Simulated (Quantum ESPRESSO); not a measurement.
# GaP (F-43m): phonons by level of theory, part 2 of 2

Wanted: the same phonon run on GaP (F-43m) at several levels.

Quantum ESPRESSO 7.5; DFT LDA, scalar-relativistic, plane waves, PseudoDojo norm-conserving pseudopotentials.

So far, gap on the k-mesh (eV): step 2 (a first look) 1.50; step 3 (relaxing the cell and atoms) 1.44; step 8 (relaxation, PBE, PseudoDojo NC) 1.56; step 12 (a frozen mode, PBE, PseudoDojo NC) 1.49; step 14 (relaxing the cell and atoms, PBEsol, PseudoDojo NC) 1.51.

### Step 16. Linear response at Γ, PBEsol, PseudoDojo NC (continued)

Born charge (rows field, columns displacement), before the sum rule (e), principal values of the symmetric part by kind of site:

```csv
atom,atoms with these values,low,middle,high,mean
Ga1,1,2.11,2.11,2.11,2.11
P2,1,-2.23,-2.23,-2.23,-2.23
```

In full for P2:

```
-2.23  0.00  0.00
 0.00 -2.23  0.00
 0.00  0.00 -2.23
```

The acoustic modes at Γ come out as far as 13.1 cm⁻¹ from zero, where they should vanish, a sizeable error of basis and grid or of the response kernel of this functional; the Born charges miss their sum rule by 0.12 e, too much: mesh or cutoff is short for the field response.

### Step 17. Zone-centre analysis, PBEsol, PseudoDojo NC

File dynmat.in:

```
&INPUT
  fildyn = 'g.dyn'
  asr    = 'simple'
  fileig = 'dynmat.eig'
  lperm  = .true.
/
```

On the command line:

```
> dynmat.x -in dynmat.in > dynmat.out
```

Run time: 0.45 s. Hardware: 1 thread of Arm Neoverse V1, shared host.

Numbers from this step:

```
highest optical zone-centre mode (no LO-TO term) : 356.8 cm⁻¹
lowest optical zone-centre mode                  : 356.8 cm⁻¹
mean static dielectric constant                  : 13.74
```

Unit eigenvectors of the mass-weighted matrix after the sum rule; no LO-TO term. Modes at Γ, with each element's share of the kinetic energy:

```
mode  frequency (cm⁻¹)  symmetry  Ga %  P %
   1               0.0  acoustic    69   31
   2               0.0  acoustic    69   31
   3               0.0  acoustic    69   31
   4             356.8        T2    31   69
   5             356.8        T2    31   69
   6             356.8        T2    31   69
```

With PBEsol and PseudoDojo NC the highest optical mode lies at 357 cm⁻¹, -2.3 % from the first level, in a cell 2.9 % larger.

### Step 18. A frozen mode, PBEsol, PseudoDojo NC

File frozen.in:

```
&CONTROL
  calculation = 'scf'
  prefix      = 'x'
  outdir      = './tmp'
  pseudo_dir  = './pseudo'
  tprnfor     = .true.
/
&SYSTEM
  ibrav       = 0
  nat         = 2
  ntyp        = 2
  ecutwfc     = 80.0
  occupations = 'fixed'
  nbnd        = 11
/
&ELECTRONS
  conv_thr         = 1.0d-11
  mixing_beta      = 0.7
  electron_maxstep = 100
/
ATOMIC_SPECIES
 Ga     69.7230  Ga.upf
 P      30.9738  P.upf
CELL_PARAMETERS angstrom
     0.000000000    2.719805880    2.719805880
     2.719805880    0.000000000    2.719805880
     2.719805880    2.719805880    0.000000000
ATOMIC_POSITIONS crystal
 Ga    -0.001225002   0.001225002  -0.001225002
 P      0.252757550   0.247242450   0.252757550
K_POINTS automatic
 8 8 8 0 0 0
```

On the command line:

```
> OMP_NUM_THREADS=1 mpirun -n 4 pw.x -nk 4 -in frozen.in > frozen.out
```

Wall time 23 s (4 MPI ranks); 92 s of CPU time.

Read from the output:

* gap on the k-mesh: 1.427 eV
* frequency from the forces: 356.7 cm⁻¹
* frequency from linear response: 356.8 cm⁻¹

The forces give 356.7 cm⁻¹ against 356.8 cm⁻¹ from linear response after the sum rule.

### Step 19. Modes along a direction of q (0 0 1)

File dynmat.in:

```
&INPUT
  fildyn = 'g.dyn'
  asr    = 'simple'
  fileig = 'dynmat.eig'
  q(1)   = 0.0
  q(2)   = 0.0
  q(3)   = 1.0
/
```

On the command line:

```
> dynmat.x -in dynmat.in > dynmat.out
```

Elapsed: 0.45 s, on 1 thread.

Read from the output:

```
highest mode moved by the LO-TO term : 387.8 cm⁻¹
```

Zone-centre frequencies as printed; negative means imaginary. Modes:

```csv
mode,frequency (cm⁻¹)
1,0
2,0
3,0
4,356.8
5,356.8
6,387.8
```

The field moves one mode, from 357 to 388 cm⁻¹; the others stay.

### Step 20. All levels side by side

Simple sum rule. Levels:

| functional | potentials | ecutwfc (Ry) | k mesh | volume (Å³/atom) | pressure (GPa) | gap (eV) | optical mode 1 (cm⁻¹) | optical mode 2 (cm⁻¹) | optical mode 3 (cm⁻¹) | mean ε∞ | CPU time (s) |
| --- | --- | --- | --- | --- | --- | --- | --- | --- | --- | --- | --- |
| LDA | PseudoDojo norm-conserving | 80 | 8x8x8 | 19.55 | -0.03 | 1.438 | 365.2 | 365.2 | 365.2 | 11.59 | 834.7 |
| PBE | PseudoDojo norm-conserving | 80 | 8x8x8 | 20.89 | -0.02 | 1.559 | 344.9 | 344.9 | 344.9 | 11.72 | 880.8 |
| PBEsol | PseudoDojo norm-conserving | 80 | 8x8x8 | 20.12 | -0.03 | 1.506 | 356.8 | 356.8 | 356.8 | 11.63 | 889.8 |

### Step 21. What came out

```yaml
space_group_after_relaxation: F-43m
volume_per_atom: 19.5 Å³
gap_on_the_k_mesh: 1.44 eV
highest_optical_zone_centre_mode_no_lo_to_term: 365.2 cm⁻¹
highest_mode_moved_by_the_lo_to_term_probably_not_converged_in_the_k_mesh: 394.7 cm⁻¹
mean_high_frequency_dielectric_constant_probably_not_converged_in_the_k_mesh: 11.6
largest_born_charge_in_size_third_of_the_trace_probably_not_converged_in_the_k_mesh: 2.16 e
mean_static_dielectric_constant_probably_not_converged_in_the_k_mesh: 13.5
imaginary_optical_modes_at_the_zone_centre_first_level_no_q_mesh_in_this_session: none
highest_listed_optical_mode_lda_with_pseudodojo_nc: 365.2 cm⁻¹
highest_listed_optical_mode_pbe_with_pseudodojo_nc: 344.9 cm⁻¹
highest_listed_optical_mode_pbesol_with_pseudodojo_nc: 356.8 cm⁻¹
```

In words: Counted from their means, the levels span 6.7 % in volume and 5.7 % in the highest listed mode. Levels with a larger cell give a softer mode. At the LDA level the optical modes of GaP (F-43m) at the zone centre (no LO-TO term) lie at 365 cm⁻¹. Along the directions run, the highest mode that the macroscopic field moves lies at 395 cm⁻¹. Lattice motion raises the mean dielectric constant from 11.59 to 13.53. The Born charges miss their sum rule by 0.12 e, a sign that the k mesh or the cutoff is short for the field response. ε∞, the Born charges and what follows from them are probably not converged in the k mesh. The Lyddane-Sachs-Teller relation holds: (ωLO/ωTO)² is 1.17 and ε₀/ε∞ is 1.17. These are harmonic frequencies at zero temperature: anharmonic shifts and linewidths and thermal expansion are left out.

Computed beside measured:

```
                         quantity  measured  LDA PseudoDojo norm-conserving, Quantum ESPRESSO  PBE PseudoDojo norm-conserving, Quantum ESPRESSO  PBEsol PseudoDojo norm-conserving, Quantum ESPRESSO
   Raman mode, TO at Gamma (cm⁻¹)     367.3                                      365 (-0.6 %)                                      345 (-6.1 %)                                         357 (-2.9 %)
infrared mode, TO at Gamma (cm⁻¹)     366.3                                      365 (-0.3 %)                                      345 (-5.8 %)                                         357 (-2.6 %)
```

Measured values from arxiv:2105.06662 (2021).

Verdict: The Raman mode is off by -0.6 % at LDA PseudoDojo norm-conserving, Quantum ESPRESSO: good agreement. The infrared mode is off by -0.3 % at LDA PseudoDojo norm-conserving, Quantum ESPRESSO: good agreement. The grades are ours: good and fair within 3 and 7 % for the Raman mode and 3 and 7 % for the infrared mode. Zero-point motion and thermal expansion (measured at up to 300 K) are not in the computed Raman mode and infrared mode. Limits of convergence are named above.

[Host names and launcher messages were left out of these logs when they were recorded.]

[Logs are printed without paths, hosts, clocks, repeated set-up lines and the standing remarks that a program may print on its own settings, such as how far it seeks lower states.]

[Hosts, paths, dates, database ids (printed as entryN), source tags and the programs' standing remarks are cut or masked in the printed files.]
